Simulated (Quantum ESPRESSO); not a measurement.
**How the pseudopotential set moves the magnetism of TiAu**

How much do the magnetic results of TiAu hang on the pseudopotential set?

Program: Quantum ESPRESSO 7.5. Level of theory: PBE; plane waves with GBRV 1.5 PBE potentials, no spin-orbit coupling (settings of the first rung). Results are calculated unless marked as measured.

Report form: the programs' logs are mostly left out.

## 1. Set-up

The structure is orthorhombic, space group Pmma (No. 51). Conventional cell: a = 4.615 Å, b = 2.955 Å, c = 4.948 Å, α = 90.00°, β = 90.00°, γ = 90.00°. Ti has 8 Au at 2.83 to 2.90 Å and 4 Ti at 2.91 to 2.96 Å nearest. Nearest to Au lie 8 Ti at 2.83 to 2.90 Å and 4 Au at 2.89 to 2.96 Å. Farther neighbours are not listed.

The cell comes from Materials Project 2023-11-01, a database of computed structures, and need not be the stable phase.

## 2. Rung 1, start ferro ++

pw.in

```
&CONTROL
  calculation = 'scf'
  prefix = 'pwscf'
  outdir = './tmp'
  pseudo_dir = './pseudo'
  disk_io = 'nowf'
/
&SYSTEM
  ibrav = 0
  nat = 4
  ntyp = 2
  ecutwfc = 40
  ecutrho = 280
  nbnd = 33
  occupations = 'smearing'
  smearing = 'fd'
  degauss = 0.00367493
  nspin = 2
  starting_magnetization(1) = 0.0833
  starting_magnetization(2) = 0
/
&ELECTRONS
  conv_thr = 8d-09
  electron_maxstep = 150
  mixing_beta = 0.3
/
ATOMIC_SPECIES
Ti     47.8670 ti_pbe_v1.4.uspp.F.UPF
Au    196.9666 au_pbe_v1.uspp.F.UPF
CELL_PARAMETERS angstrom
   4.6150713700    0.0000000000    0.0000000000
   0.0000000000    2.9551944000    0.0000000000
   0.0000000000    0.0000000000    4.9475130000
ATOMIC_POSITIONS crystal
Ti      0.2500000000    0.0000000000    0.8201905100
Ti      0.7500000000    0.0000000000    0.1798094900
Au      0.2500000000    0.5000000000    0.3241104800
Au      0.7500000000    0.5000000000    0.6758895200
K_POINTS automatic
6 10 6 0 0 0
```

The run is started by

```
> OMP_NUM_THREADS=1 mpirun -n 4 pw.x -nk 4 -in pw.in > pw.out
```

Elapsed: 1.7 min, on 4 MPI ranks of Arm Neoverse V1, shared host; peak memory 0.75 GiB; 6.7 min of CPU time.

Spin moment in the atom's sphere by atom:

| atom | spin moment in the atom's sphere (μB) |
| --- | --- |
| Ti1 | 0.725 |
| Ti2 | 0.725 |
| Au3 | 0.029 |
| Au4 | 0.029 |

Read from the output:

```yaml
magnetization: 1.821 μB
final_state: ferromagnetic
```

## 3. Rung 1, start antiferro +-

pw.in, as its differences from that of step 2:

```diff
@@ -10,6 +10,6 @@
   nat = 4
-  ntyp = 2
+  ntyp = 3
   ecutwfc = 40
   ecutrho = 280
-  nbnd = 33
+  nbnd = 32
   occupations = 'smearing'
@@ -19,3 +19,4 @@
   starting_magnetization(1) = 0.0833
-  starting_magnetization(2) = 0
+  starting_magnetization(2) = -0.0833
+  starting_magnetization(3) = 0
 /
@@ -27,3 +28,4 @@
 ATOMIC_SPECIES
-Ti     47.8670 ti_pbe_v1.4.uspp.F.UPF
+Ti1    47.8670 ti_pbe_v1.4.uspp.F.UPF
+Ti2    47.8670 ti_pbe_v1.4.uspp.F.UPF
 Au    196.9666 au_pbe_v1.uspp.F.UPF
@@ -34,4 +36,4 @@
 ATOMIC_POSITIONS crystal
-Ti      0.2500000000    0.0000000000    0.8201905100
-Ti      0.7500000000    0.0000000000    0.1798094900
+Ti1     0.2500000000    0.0000000000    0.8201905100
+Ti2     0.7500000000    0.0000000000    0.1798094900
 Au      0.2500000000    0.5000000000    0.3241104800
```

Elapsed: 2.7 min, on 4 MPI ranks; peak memory 0.76 GiB; 11 min of CPU time.

Spin moment in the atom's sphere by atom:

| atom | spin moment in the atom's sphere (μB) |
| --- | --- |
| Ti1 | -0.0012 |
| Ti2 | 0.0004 |
| Au3 | 0.0000 |
| Au4 | 0.0000 |

This step gave:

```
magnetization : 0 μB
final state   : non-magnetic
```

## 4. Rung 2, start ferro ++

pw.in

```
&CONTROL
  calculation = 'scf'
  prefix = 'pwscf'
  outdir = './tmp'
  pseudo_dir = './pseudo'
  disk_io = 'nowf'
/
&SYSTEM
  ibrav = 0
  nat = 4
  ntyp = 2
  ecutwfc = 60
  ecutrho = 400
  nbnd = 42
  occupations = 'smearing'
  smearing = 'fd'
  degauss = 0.00367493
  nspin = 2
  starting_magnetization(1) = 0.0833
  starting_magnetization(2) = 0
/
&ELECTRONS
  conv_thr = 8d-09
  electron_maxstep = 150
  mixing_beta = 0.3
/
ATOMIC_SPECIES
Ti     47.8670 ti_pbe_v1.4.uspp.F.UPF
Au    196.9666 Au_ONCV_PBE-1.0.oncvpsp.upf
CELL_PARAMETERS angstrom
   4.6150713700    0.0000000000    0.0000000000
   0.0000000000    2.9551944000    0.0000000000
   0.0000000000    0.0000000000    4.9475130000
ATOMIC_POSITIONS crystal
Ti      0.2500000000    0.0000000000    0.8201905100
Ti      0.7500000000    0.0000000000    0.1798094900
Au      0.2500000000    0.5000000000    0.3241104800
Au      0.7500000000    0.5000000000    0.6758895200
K_POINTS automatic
6 10 6 0 0 0
```

Elapsed: 3.8 min, on 4 MPI ranks; peak memory 0.94 GiB.

This step gave:

| Item | Value |
| --- | --- |
| magnetization | 1.815 μB |
| final state | ferromagnetic |
| largest moment | 0.7227 μB |

## 5. Rung 2, start antiferro +-

pw.in, as its differences from that of step 4:

```diff
@@ -10,6 +10,6 @@
   nat = 4
-  ntyp = 2
+  ntyp = 3
   ecutwfc = 60
   ecutrho = 400
-  nbnd = 42
+  nbnd = 41
   occupations = 'smearing'
@@ -19,3 +19,4 @@
   starting_magnetization(1) = 0.0833
-  starting_magnetization(2) = 0
+  starting_magnetization(2) = -0.0833
+  starting_magnetization(3) = 0
 /
@@ -27,3 +28,4 @@
 ATOMIC_SPECIES
-Ti     47.8670 ti_pbe_v1.4.uspp.F.UPF
+Ti1    47.8670 ti_pbe_v1.4.uspp.F.UPF
+Ti2    47.8670 ti_pbe_v1.4.uspp.F.UPF
 Au    196.9666 Au_ONCV_PBE-1.0.oncvpsp.upf
@@ -34,4 +36,4 @@
 ATOMIC_POSITIONS crystal
-Ti      0.2500000000    0.0000000000    0.8201905100
-Ti      0.7500000000    0.0000000000    0.1798094900
+Ti1     0.2500000000    0.0000000000    0.8201905100
+Ti2     0.7500000000    0.0000000000    0.1798094900
 Au      0.2500000000    0.5000000000    0.3241104800
```

The job ended after 6.8 min (4 MPI ranks; peak memory 0.99 GiB).

Read from the output:

```
magnetization  : 0 μB
final state    : non-magnetic
largest moment : 0 μB
```

## 6. Rung 3, start ferro ++

pw.in

```
&CONTROL
  calculation = 'scf'
  prefix = 'pwscf'
  outdir = './tmp'
  pseudo_dir = './pseudo'
  disk_io = 'nowf'
/
&SYSTEM
  ibrav = 0
  nat = 4
  ntyp = 2
  ecutwfc = 70
  nbnd = 42
  occupations = 'smearing'
  smearing = 'fd'
  degauss = 0.00367493
  nspin = 2
  starting_magnetization(1) = 0.0833
  starting_magnetization(2) = 0
/
&ELECTRONS
  conv_thr = 8d-09
  electron_maxstep = 150
  mixing_beta = 0.3
/
ATOMIC_SPECIES
Ti     47.8670 Ti_ONCV_PBE-1.2.upf
Au    196.9666 Au_ONCV_PBE-1.2.upf
CELL_PARAMETERS angstrom
   4.6150713700    0.0000000000    0.0000000000
   0.0000000000    2.9551944000    0.0000000000
   0.0000000000    0.0000000000    4.9475130000
ATOMIC_POSITIONS crystal
Ti      0.2500000000    0.0000000000    0.8201905100
Ti      0.7500000000    0.0000000000    0.1798094900
Au      0.2500000000    0.5000000000    0.3241104800
Au      0.7500000000    0.5000000000    0.6758895200
K_POINTS automatic
6 10 6 0 0 0
```

The job ended after 3.8 min (4 MPI ranks; peak memory 0.89 GiB).

Read from the output:

```
magnetization  : 1.935 μB
final state    : ferromagnetic
largest moment : 0.7731 μB
```

## 7. Rung 3, start antiferro +-

pw.in, as its differences from that of step 6:

```diff
@@ -10,5 +10,5 @@
   nat = 4
-  ntyp = 2
+  ntyp = 3
   ecutwfc = 70
-  nbnd = 42
+  nbnd = 41
   occupations = 'smearing'
@@ -18,3 +18,4 @@
   starting_magnetization(1) = 0.0833
-  starting_magnetization(2) = 0
+  starting_magnetization(2) = -0.0833
+  starting_magnetization(3) = 0
 /
@@ -26,3 +27,4 @@
 ATOMIC_SPECIES
-Ti     47.8670 Ti_ONCV_PBE-1.2.upf
+Ti1    47.8670 Ti_ONCV_PBE-1.2.upf
+Ti2    47.8670 Ti_ONCV_PBE-1.2.upf
 Au    196.9666 Au_ONCV_PBE-1.2.upf
@@ -33,4 +35,4 @@
 ATOMIC_POSITIONS crystal
-Ti      0.2500000000    0.0000000000    0.8201905100
-Ti      0.7500000000    0.0000000000    0.1798094900
+Ti1     0.2500000000    0.0000000000    0.8201905100
+Ti2     0.7500000000    0.0000000000    0.1798094900
 Au      0.2500000000    0.5000000000    0.3241104800
```

The job ended after 16 min (4 MPI ranks; peak memory 0.88 GiB).

Read from the output:

```yaml
magnetization: 0 μB
final_state: non-magnetic
largest_moment: 0.01903 μB
```

## 8. Rung 4, start ferro ++

pw.in

```
&CONTROL
  calculation = 'scf'
  prefix = 'pwscf'
  outdir = './tmp'
  pseudo_dir = './pseudo'
  disk_io = 'nowf'
/
&SYSTEM
  ibrav = 0
  nat = 4
  ntyp = 2
  ecutwfc = 70
  nbnd = 42
  occupations = 'smearing'
  smearing = 'fd'
  degauss = 0.00367493
  nspin = 2
  starting_magnetization(1) = 0.0833
  starting_magnetization(2) = 0
/
&ELECTRONS
  conv_thr = 8d-09
  electron_maxstep = 150
  mixing_beta = 0.3
/
ATOMIC_SPECIES
Ti     47.8670 22_Ti_12_2.0_2.8_pbe_n_v1.0.upf
Au    196.9666 79_Au_19_2.4_2.5_pbe_n_v1.0.upf
CELL_PARAMETERS angstrom
   4.6150713700    0.0000000000    0.0000000000
   0.0000000000    2.9551944000    0.0000000000
   0.0000000000    0.0000000000    4.9475130000
ATOMIC_POSITIONS crystal
Ti      0.2500000000    0.0000000000    0.8201905100
Ti      0.7500000000    0.0000000000    0.1798094900
Au      0.2500000000    0.5000000000    0.3241104800
Au      0.7500000000    0.5000000000    0.6758895200
K_POINTS automatic
6 10 6 0 0 0
```

Run time: 3.1 min. Hardware: 4 MPI ranks; peak memory 0.88 GiB.

This step gave:

```yaml
magnetization: 1.911 μB
final_state: ferromagnetic
largest_moment: 0.7637 μB
```

## 9. Rung 4, start antiferro +-

pw.in, as its differences from that of step 8:

```diff
@@ -10,5 +10,5 @@
   nat = 4
-  ntyp = 2
+  ntyp = 3
   ecutwfc = 70
-  nbnd = 42
+  nbnd = 41
   occupations = 'smearing'
@@ -18,3 +18,4 @@
   starting_magnetization(1) = 0.0833
-  starting_magnetization(2) = 0
+  starting_magnetization(2) = -0.0833
+  starting_magnetization(3) = 0
 /
@@ -26,3 +27,4 @@
 ATOMIC_SPECIES
-Ti     47.8670 22_Ti_12_2.0_2.8_pbe_n_v1.0.upf
+Ti1    47.8670 22_Ti_12_2.0_2.8_pbe_n_v1.0.upf
+Ti2    47.8670 22_Ti_12_2.0_2.8_pbe_n_v1.0.upf
 Au    196.9666 79_Au_19_2.4_2.5_pbe_n_v1.0.upf
@@ -33,4 +35,4 @@
 ATOMIC_POSITIONS crystal
-Ti      0.2500000000    0.0000000000    0.8201905100
-Ti      0.7500000000    0.0000000000    0.1798094900
+Ti1     0.2500000000    0.0000000000    0.8201905100
+Ti2     0.7500000000    0.0000000000    0.1798094900
 Au      0.2500000000    0.5000000000    0.3241104800
```

Elapsed: 9.5 min, on 4 MPI ranks; peak memory 0.87 GiB.

This step gave:

* magnetization: 0 μB
* final state: non-magnetic
* largest moment: 0 μB

## 10. Rung 5, start ferro ++

pw.in

```
&CONTROL
  calculation = 'scf'
  prefix = 'pwscf'
  outdir = './tmp'
  pseudo_dir = './pseudo'
  disk_io = 'nowf'
/
&SYSTEM
  ibrav = 0
  nat = 4
  ntyp = 2
  ecutwfc = 84
  nbnd = 42
  occupations = 'smearing'
  smearing = 'fd'
  degauss = 0.00367493
  nspin = 2
  starting_magnetization(1) = 0.0833
  starting_magnetization(2) = 0
/
&ELECTRONS
  conv_thr = 8d-09
  electron_maxstep = 150
  mixing_beta = 0.3
/
ATOMIC_SPECIES
Ti     47.8670 Ti.upf
Au    196.9666 Au.upf
CELL_PARAMETERS angstrom
   4.6150713700    0.0000000000    0.0000000000
   0.0000000000    2.9551944000    0.0000000000
   0.0000000000    0.0000000000    4.9475130000
ATOMIC_POSITIONS crystal
Ti      0.2500000000    0.0000000000    0.8201905100
Ti      0.7500000000    0.0000000000    0.1798094900
Au      0.2500000000    0.5000000000    0.3241104800
Au      0.7500000000    0.5000000000    0.6758895200
K_POINTS automatic
6 10 6 0 0 0
```

Wall time 4.8 min (4 MPI ranks); peak memory 1.1 GiB; 19 min of CPU time.

Numbers from this step:

- magnetization: 1.893 μB
- final state: ferromagnetic
- largest moment: 0.7550 μB

## 11. Rung 5, start antiferro +-

pw.in, as its differences from that of step 10:

```diff
@@ -10,5 +10,5 @@
   nat = 4
-  ntyp = 2
+  ntyp = 3
   ecutwfc = 84
-  nbnd = 42
+  nbnd = 41
   occupations = 'smearing'
@@ -18,3 +18,4 @@
   starting_magnetization(1) = 0.0833
-  starting_magnetization(2) = 0
+  starting_magnetization(2) = -0.0833
+  starting_magnetization(3) = 0
 /
@@ -26,3 +27,4 @@
 ATOMIC_SPECIES
-Ti     47.8670 Ti.upf
+Ti1    47.8670 Ti.upf
+Ti2    47.8670 Ti.upf
 Au    196.9666 Au.upf
@@ -33,4 +35,4 @@
 ATOMIC_POSITIONS crystal
-Ti      0.2500000000    0.0000000000    0.8201905100
-Ti      0.7500000000    0.0000000000    0.1798094900
+Ti1     0.2500000000    0.0000000000    0.8201905100
+Ti2     0.7500000000    0.0000000000    0.1798094900
 Au      0.2500000000    0.5000000000    0.3241104800
```

Run time: 12 min. Hardware: 4 MPI ranks; peak memory 1.1 GiB; 47 min of CPU time.

This step gave:

```yaml
magnetization: 0 μB
final_state: non-magnetic
largest_moment: 0.007138 μB
```

## 12. Rung 6, start ferro ++

pw.in

```
&CONTROL
  calculation = 'scf'
  prefix = 'pwscf'
  outdir = './tmp'
  pseudo_dir = './pseudo'
  disk_io = 'nowf'
/
&SYSTEM
  ibrav = 0
  nat = 4
  ntyp = 2
  ecutwfc = 85
  nbnd = 42
  occupations = 'smearing'
  smearing = 'fd'
  degauss = 0.00367493
  nspin = 2
  starting_magnetization(1) = 0.0833
  starting_magnetization(2) = 0
/
&ELECTRONS
  conv_thr = 8d-09
  electron_maxstep = 150
  mixing_beta = 0.3
/
ATOMIC_SPECIES
Ti     47.8670 Ti.upf
Au    196.9666 Au.upf
CELL_PARAMETERS angstrom
   4.6150713700    0.0000000000    0.0000000000
   0.0000000000    2.9551944000    0.0000000000
   0.0000000000    0.0000000000    4.9475130000
ATOMIC_POSITIONS crystal
Ti      0.2500000000    0.0000000000    0.8201905100
Ti      0.7500000000    0.0000000000    0.1798094900
Au      0.2500000000    0.5000000000    0.3241104800
Au      0.7500000000    0.5000000000    0.6758895200
K_POINTS automatic
6 10 6 0 0 0
```

Elapsed: 4.8 min, on 4 MPI ranks; peak memory 1.2 GiB.

This step gave:

- magnetization: 1.894 μB
- final state: ferromagnetic
- largest moment: 0.7549 μB

## 13. Rung 6, start antiferro +-

pw.in, as its differences from that of step 12:

```diff
@@ -10,5 +10,5 @@
   nat = 4
-  ntyp = 2
+  ntyp = 3
   ecutwfc = 85
-  nbnd = 42
+  nbnd = 41
   occupations = 'smearing'
@@ -18,3 +18,4 @@
   starting_magnetization(1) = 0.0833
-  starting_magnetization(2) = 0
+  starting_magnetization(2) = -0.0833
+  starting_magnetization(3) = 0
 /
@@ -26,3 +27,4 @@
 ATOMIC_SPECIES
-Ti     47.8670 Ti.upf
+Ti1    47.8670 Ti.upf
+Ti2    47.8670 Ti.upf
 Au    196.9666 Au.upf
@@ -33,4 +35,4 @@
 ATOMIC_POSITIONS crystal
-Ti      0.2500000000    0.0000000000    0.8201905100
-Ti      0.7500000000    0.0000000000    0.1798094900
+Ti1     0.2500000000    0.0000000000    0.8201905100
+Ti2     0.7500000000    0.0000000000    0.1798094900
 Au      0.2500000000    0.5000000000    0.3241104800
```

It took 5.9 min on 4 MPI ranks; peak memory 1.1 GiB.

Residual by cycle:

cycle, log10 residual and a bar from the least value:
```
        1        1.4 ##############################
        3        0.0 #######################
        4       -0.2 ######################
        6       -2.0 ############
        7       -1.6 ###############
        9       -2.6 #########
       10       -3.2 #######
       12       -4.3 #
       13       -4.3 #
       15       -4.4 #
       16       -4.5 
       18       -4.5
```

The run was cut off at its time limit.

After 18 cycles the residual stands at 3.5e-5.

## 14. The rungs together

Ladder, by row:

| rung | potentials | cutoff (eV) | state from the first start | state from the second start | second less first (meV a seeded atom) | moment, first (μB) | moment, second (μB) | CPU time (s) |
| --- | --- | --- | --- | --- | --- | --- | --- | --- |
| 1 | GBRV 1.5 PBE | 544 | ferromagnetic | non-magnetic | 48.41 | 0.7251 | 0.001241 | 1044 |
| 2 | SSSP 1.3 efficiency PBE | 816 | ferromagnetic | non-magnetic | 48.3 | 0.7227 | 0.001567 | 2530 |
| 3 | SG15 PBE 1.2 | 952 | ferromagnetic | non-magnetic | 69.8 | 0.7731 | 0.01903 | 4714 |
| 4 | SPMS 1.0 PBE | 952 | ferromagnetic | non-magnetic | 65.37 | 0.7637 | 0 | 3001 |
| 5 | PseudoDojo 0.4.1 SR PBE standard | 1143 | ferromagnetic | non-magnetic | 62.32 | 0.755 | 0.007138 | 3985 |

## 15. Outcome

| Quantity | Value |
| --- | --- |
| range of the largest moment, first start | 0.723 to 0.773 μB; second start 0 to 0.0190 μB |
| range of CPU time | 17 min to 79 min |
| range of the energy difference | 48.3 to 69.8 meV a seeded atom |

For the first start the sets give moments from 0.723 to 0.773 μB and differences from 48.3 to 69.8 meV; norm-conserving files need about twice the cutoff of ultrasoft ones, and no set is the reference.

[Logs and program files are shortened in this print: banners, set-up blocks, solver, clock and traceback lines can be left out without a mark of their own.]

[Logs are printed without paths, hosts, clocks, repeated set-up lines and the standing remarks that a program may print on its own settings, such as how far it seeks lower states.]

[Hosts, paths, dates, database ids (printed as entryN), source tags and the programs' standing remarks are cut or masked in the printed files.]

[Where a cell is said to come from a database of computed structures, the database is the Materials Project.]
